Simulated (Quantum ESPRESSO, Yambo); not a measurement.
# Excitons of ZnSe (Stilleite) on ever denser meshes, part 2 of 4

Aim: the absorption spectrum of ZnSe (Stilleite) with electron-hole interaction, and what each part of the kernel does.

Quantum ESPRESSO 7.5 and Yambo 5.3.0; PBE and many-body steps on it, plane waves. Known limits of the many-body steps: not at the basis limit; no spin-orbit coupling; coarse k mesh; bindings not settled in the k mesh.

So far. Step 4 (Screening and self-energy, 4×4×4 mesh, 89 bands …): The gap on the mesh goes from 1.29 eV to 2.04 eV, a correction of +0.75 eV. Step 5 (Empty states on the mesh, 4×4×4 mesh, 32 bands): On this mesh the gap is 1.291 eV.

## Step 7: Excitons

Optical absorption needs the electron-hole interaction, solved here in a basis of vertical transitions on the mesh.

This step: Bethe-Salpeter equation on PBE with a scissors shift, plane waves, norm-conserving pseudopotentials.

bse3.in reads:

```
optics
bss
bse
em1s
dipoles
rim_cut
RandQpts= 1000000
RandGvec= 1 RL
Chimod= "HARTREE"
BSKmod= "SEX"
BSEmod= "resonant"
BSSmod= "d"
BSENGexx= 20 Ry
BSENGBlk= 4 Ry
% BSEQptR
 1 | 1 |
%
% BSEBands
 20 | 23 |
%
% BEnRange
 0 | 4 | eV
%
% BDmRange
 0.1 | 0.1 | eV
%
BEnSteps= 81
% BLongDir
 1 | 0 | 0 |
%
% BndsRnXs
 14 | 32 |
%
NGsBlkXs= 4 Ry
% LongDrXs
 1 | 1 | 1 |
%
% KfnQP_E
 0.751 | 1.0 | 1.0 |
%
WRbsWF
FFTGvecs= 47 Ry
```

Command:

```
$ OMP_NUM_THREADS=1 mpirun -n 8 yambo -F bse3.in -J bse3 -C bse3 > bse3.log
```

Log:

```text
 Yambo, version 5.3.0

 [02] CORE Variables Setup
 =========================

  [... cell, symmetries and grids as in the set-up ...]

  [02.05] Energies & Occupations
  ==============================

  [X] === General ===
  [X] Electronic Temperature                        :  0.000000  0.000000 [eV K]
  [X] Bosonic    Temperature                        :  0.000000  0.000000 [eV K]
  [X] Finite Temperature mode                       : no
  [X] El. density                                   :  0.96675E+24 [cm-3]
  [X] Fermi Level                                   :  8.779089 [eV]

  [X] === Gaps and Widths ===
  [X] Conduction Band Min                           :  1.291205 [eV]
  [X] Valence Band Max                              :  0.000000 [eV]
  [X] Filled Bands                                  :  22
  [X] Empty Bands                                   :   23   32
  [X] Direct Gap                                    :  1.291205 [eV]
  [X] Direct Gap localized at k                     :  1
  [X] Indirect Gap                                  :  1.291205 [eV]
  [X] Indirect Gap between kpts                     :  1  1
  [X] Last valence band width                       :  2.657666 [eV]
  [X] 1st conduction band width                     :  4.197883 [eV]

 [03] Transferred momenta grid and indexing
 ==========================================

 [BZ sampling] Q-grid is User defined and/or read from the database

 IBZ Q-points                                      :   8
 BZ  Q-points                                      :   64

 K/Q-points units:
 rlu = crystal or reduced units; cc = cartesian coordinates; iku = interal k-units

 Q [1]          [rlu]:  0.000000  0.000000  0.000000
 Q [2]          [rlu]:  0.33641E-17  0.33641E-17  0.25000
 Q [3]          [rlu]: -0.67283E-17 -0.67283E-17 -0.50000
 Q [4]          [rlu]: -0.60307E-17  0.25000      0.25000
 Q [5]          [rlu]: -0.10514E-16  0.25000      0.50000
 Q [6]          [rlu]: -0.67283E-17  0.25000     -0.25000
 Q [7]          [rlu]:  0.12061E-16 -0.50000     -0.50000
 Q [8]          [rlu]:  0.250000 -0.500000 -0.250000

  [03.01] X + BSE indexes
  =======================

   [03.01.01] Sigma indexes
   ========================

 [04] Coloumb potential Random Integration (RIM)
 ===============================================

  [04.01] RIM initialization
  ==========================

  * Diagonal components only detected *

  8 x (sBL volume)        :  0.100952 [a.u.]
  sBZ random points       :  1000000
  Points outside the sBZ  :   7968281
  RL volume               :  0.807617 [a.u.]
  Integrated volume       :  0.810832 [a.u.]

  [04.02] RIM integrals
  =====================

  Gamma point sphere radius             :  0.084461 [a.u.]
  Points outside the sphere             :   800476
  [Int_sBZ(q=0) 1/q^2]*(Vol_sBZ)^(-1/3) =:  7.776341
                                 should be <:  7.795600

  Summary of Coulomb integrals for non-metallic bands |Q|[au] RIM/Bare

  Q [1] 0.100000E-4 0.997530 * Q [2] 0.254029 1.068455
  Q [4] 0.293327 1.068048 * Q [6] 0.414827 1.030576
  Q [5] 0.486428 1.023062 * Q [3] 0.508057 1.020719
  Q [7] 0.586654 1.016898 * Q [8] 0.655899 1.013831

 [05] External/Internal QP corrections
 =====================================

 [QP_apply] Action to be applied: USER defined scissor

  [05.01]  QP corrections report
  ==============================

  [K+QP] === General ===
  [K+QP] Electronic Temperature                     :  0.000000  0.000000 [eV K]
  [K+QP] Bosonic    Temperature                     :  0.000000  0.000000 [eV K]
  [K+QP] Finite Temperature mode                    : no
  [K+QP] El. density                                :  0.96675E+24 [cm-3]
  [K+QP] Fermi Level                                :  0.000000 [eV]

  [K+QP] === Gaps and Widths ===
  [K+QP] Conduction Band Min                        :  2.042205 [eV]
  [K+QP] Valence Band Max                           :  0.000000 [eV]
  [K+QP] Filled Bands                               :  22
[...]

 [11] Game Over & Game summary
```

The job ended (8 MPI ranks of Arm Neoverse V1, shared host).

Numbers from this step:

* transitions in the window: 192
* direct gap of the transition levels: 2.042 eV
* lowest state: 1.858 eV
* first strong exciton (over a fiftieth of the strongest listed): 1.858 eV
* binding of the lowest state below the direct gap: 0.1847 eV
* Coulomb term of one mesh cell: 0.2166 eV

The binding is 0.85 times the screened Coulomb term of one mesh cell (0.22 eV), so it is not shown settled.

The lowest state lies at 1.858 eV, 0.185 eV under the direct gap.

Lines within 3 meV are set at the lowest of them, and the highest group, which the list may cut short, is left out. Lines of the exciton spectrum (strongest = 100):

```
position (eV)  lines merged  strength, relative
        1.857             3                  80
        3.660             3                 100
        3.767             3                 0.0
        3.789             2                 0.0
        3.822             5                 0.0
        3.831             3                 0.4
        4.013             3                 7.2
```

The ε₂ has structure finer than the step of the table below, so its rows give means over 0.2 eV, whole bins alone (the curve runs from 0 to 4 eV). Peaks (eV: height): BSE 1.85: 44.1, 3.65: 55.2; no electron-hole interaction 2.05: 36.2.

Field along x; broadening 0.1 eV; transition window only. Limits: finite bands, cutoff and mesh; no spin-orbit coupling; coarse k mesh; exciton not shown settled in the k mesh. The ε₂ by photon energy; means over each step:

```
photon energy (eV)    BSE  no electron-hole interaction
               0.2  0.229                         0.164
               0.4  0.283                         0.197
               0.6  0.364                         0.243
               0.8  0.490                         0.311
               1.0  0.709                         0.419
               1.2   1.15                         0.608
               1.4   2.26                         0.991
               1.6   6.72                          1.99
               1.8   30.8                          6.21
               2.0   17.8                          26.7
               2.2   4.10                          12.7
               2.4   1.93                          3.09
               2.6   1.38                          1.49
               2.8   1.34                          1.05
               3.0   1.73                         0.972
               3.2   3.02                          1.13
               3.4   8.48                          1.66
               3.6   38.5                          3.30
               3.8   23.4                          11.7
```

## Step 8: Triplet (no exchange term)

bse4.in, as its differences from bse3.in of step 7:

```diff
@@ -12,3 +12,3 @@
 BSSmod= "d"
-BSENGexx= 20 Ry
+BSENGexx= 1 RL
 BSENGBlk= 4 Ry
```

Command:

```
$ OMP_NUM_THREADS=1 mpirun -n 8 yambo -F bse4.in -J bse4,bse3_W -C bse4 > bse4.log
```

Log:

```text
 Yambo, version 5.3.0

 [02] CORE Variables Setup
 =========================

  [... cell, symmetries and grids as in the set-up ...]

  [02.05] Energies & Occupations
  ==============================

  [X] === General ===
  [X] Electronic Temperature                        :  0.000000  0.000000 [eV K]
  [X] Bosonic    Temperature                        :  0.000000  0.000000 [eV K]
  [X] Finite Temperature mode                       : no
  [X] El. density                                   :  0.96675E+24 [cm-3]
  [X] Fermi Level                                   :  8.779089 [eV]

  [X] === Gaps and Widths ===
  [X] Conduction Band Min                           :  1.291205 [eV]
  [X] Valence Band Max                              :  0.000000 [eV]
  [X] Filled Bands                                  :  22
  [X] Empty Bands                                   :   23   32
  [X] Direct Gap                                    :  1.291205 [eV]
  [X] Direct Gap localized at k                     :  1
  [X] Indirect Gap                                  :  1.291205 [eV]
  [X] Indirect Gap between kpts                     :  1  1
  [X] Last valence band width                       :  2.657666 [eV]
  [X] 1st conduction band width                     :  4.197883 [eV]

 [03] Transferred momenta grid and indexing
 ==========================================

 IBZ Q-points                                      :   8
 BZ  Q-points                                      :   64

 K/Q-points units:
 rlu = crystal or reduced units; cc = cartesian coordinates; iku = interal k-units

 Q [1]          [rlu]:  0.000000  0.000000  0.000000
 Q [2]          [rlu]:  0.33641E-17  0.33641E-17  0.25000
 Q [3]          [rlu]: -0.67283E-17 -0.67283E-17 -0.50000
[...]

 [11] Game Over & Game summary
[key lines of the parts left out:]
```

Hardware: 8 MPI ranks.

The lowest triplet lies at 1.839 eV; without spin-orbit coupling triplets are dark, so no spectrum is read.

## Step 9: Empty states on the mesh, 6×6×6 mesh, 32 bands

This step: Quantum ESPRESSO 7.5; DFT, PBE, plane waves, norm-conserving pseudopotentials.

pw.in reads:

```
&control
  calculation = 'nscf'
  prefix = 'x'
  outdir = 'o'
  pseudo_dir = 'pseudo'
/
&system
  ibrav = 0
  nat = 2
  ntyp = 2
  ecutwfc = 104.0
  nbnd = 32
  force_symmorphic = .true.
/
&electrons
  conv_thr = 1e-9
  electron_maxstep = 80
  diago_full_acc = .true.
  diago_thr_init = 5e-6
/
ATOMIC_SPECIES
  Zn 65.38 Zn.upf
  Se 78.971 Se.upf
CELL_PARAMETERS angstrom
  -0.0000000000 2.8338000000 2.8338000000
  2.8338000000 -0.0000000000 2.8338000000
  2.8338000000 2.8338000000 0.0000000000
ATOMIC_POSITIONS crystal
  Zn 0.0000000000 0.0000000000 0.0000000000
  Se 0.2500000000 0.2500000000 0.2500000000
K_POINTS automatic
  6 6 6 0 0 0
```

Command:

```
$ OMP_NUM_THREADS=1 mpirun -n 8 pw.x -nk 4 -in pw.in > pw.out
```

Log:

```text
[banner, memory and clock lines left out]
Program PWSCF v.7.5 starts

     Atomic positions and unit cell read from directory:
     o/x.save/

     Message from routine setup:
     using ibrav=0 with symmetry is DISCOURAGED, use correct ibrav instead

     bravais-lattice index     =            0
     lattice parameter (alat)  =       7.5733  a.u.
     unit-cell volume          =     307.1384 (a.u.)^3
     number of atoms/cell      =            2
     number of atomic types    =            2
     number of electrons       =        44.00
[...]
k = 0.1179 0.1179-0.1179 (  5510 PWs)   bands (ev):

  -198.4430-137.9212-137.9212-137.9212-116.4660 -70.6257 -70.6257 -70.6257
[...]
k = 0.2357 0.2357-0.2357 (  5504 PWs)   bands (ev):

  -198.4430-137.9212-137.9212-137.9212-116.4660 -70.6257 -70.6257 -70.6257
[...]
2.4075   2.6115   2.6115   4.7258   8.1000   8.1000  11.4635  15.2671
    15.2671  16.3556  19.2138  19.8504  19.8504  24.2614  26.4643  26.4643

          k =-0.3536-0.3536 0.3536 (  5480 PWs)   bands (ev):

     [... further k-points ...]

     highest occupied, lowest unoccupied level (ev):     8.7791   10.0703

     XML data file, pseudopotentials, collected wavefunctions
```

Wall time 2.5 s (8 MPI ranks); peak memory 0.41 GiB; 19 s of CPU time.

This step gave:

```
gap                                                           : 1.291 eV
k of the valence top                                          : 0, 0, 0
k of the conduction bottom                                    : 0, 0, 0
least direct gap                                              : 1.291 eV
k points computed                                             : 16
lowest point of the top converged band, above the valence top : 13.07 eV
```

On this mesh the gap is 1.291 eV.

## Step 10: Conversion and set-up

This step: Yambo 5.3.0; conversion and set-up on PBE, plane waves, norm-conserving pseudopotentials.

Command:

```
$ (cd o/x.save; p2y > p2y.log; mv SAVE ../..); yambo > setup.log
```

Log:

```text
 Yambo, version 5.3.0

 [02] CORE Variables Setup
 =========================

  [02.01] Unit cells
  ==================

  Cell kind             :  FCC
  Atoms in the cell     :  Zn  Se
  number of Zn atoms    :  1
  number of Se atoms    :  1

  List of atomic masses
  Mass of Zn    :  65.38000
  Mass of Se    :  78.97100

  List of atomic coordinates    : [cc]
  Zn1       :  0.000000  0.000000  0.000000  order 1
  Se1       :  2.677553  2.677553  2.677553  order 2

  Alat factors          :  5.355106  5.355106  5.355106 [a.u.]
  Direct lattice volume :  307.1384 [a.u.]
[...]
Q [ 1]         [rlu]:  0.000000  0.000000  0.000000
 Q [ 2]         [rlu]:  0.34523E-17  0.34523E-17  0.16667
 Q [ 3]         [rlu]:  0.69045E-17  0.69045E-17  0.33333
[...]
Q [ 8]         [rlu]: -0.67283E-17  0.16667     -0.33333
 Q [ 9]         [rlu]: -0.28048E-17  0.16667     -0.16667
 Q [10]         [rlu]: -0.80409E-17  0.33333      0.33333
     [... 4 further rows ...]
 Q [15]         [rlu]:  0.166667  0.333333 -0.333333
 Q [16]         [rlu]:  0.166667 -0.500000 -0.333333

  [03.01] X indexes
  =================

   [03.01.01] Sigma indexes
   ========================

 [06] Game Over & Game summary
```

[end of part 2 of 4]

[Paths, hosts, dates, memory and timing lines, banners, echoed tables and standing remarks are left out of the program output.]

[Logs are printed without paths, hosts, clocks, repeated set-up lines and the standing remarks that a program may print on its own settings, such as how far it seeks lower states.]

[Runs of the session that timed out or met a known fault of the program may be left out.]

[Hosts, paths, dates, database ids (printed as entryN), source tags and the programs' standing remarks are cut or masked in the printed files.]
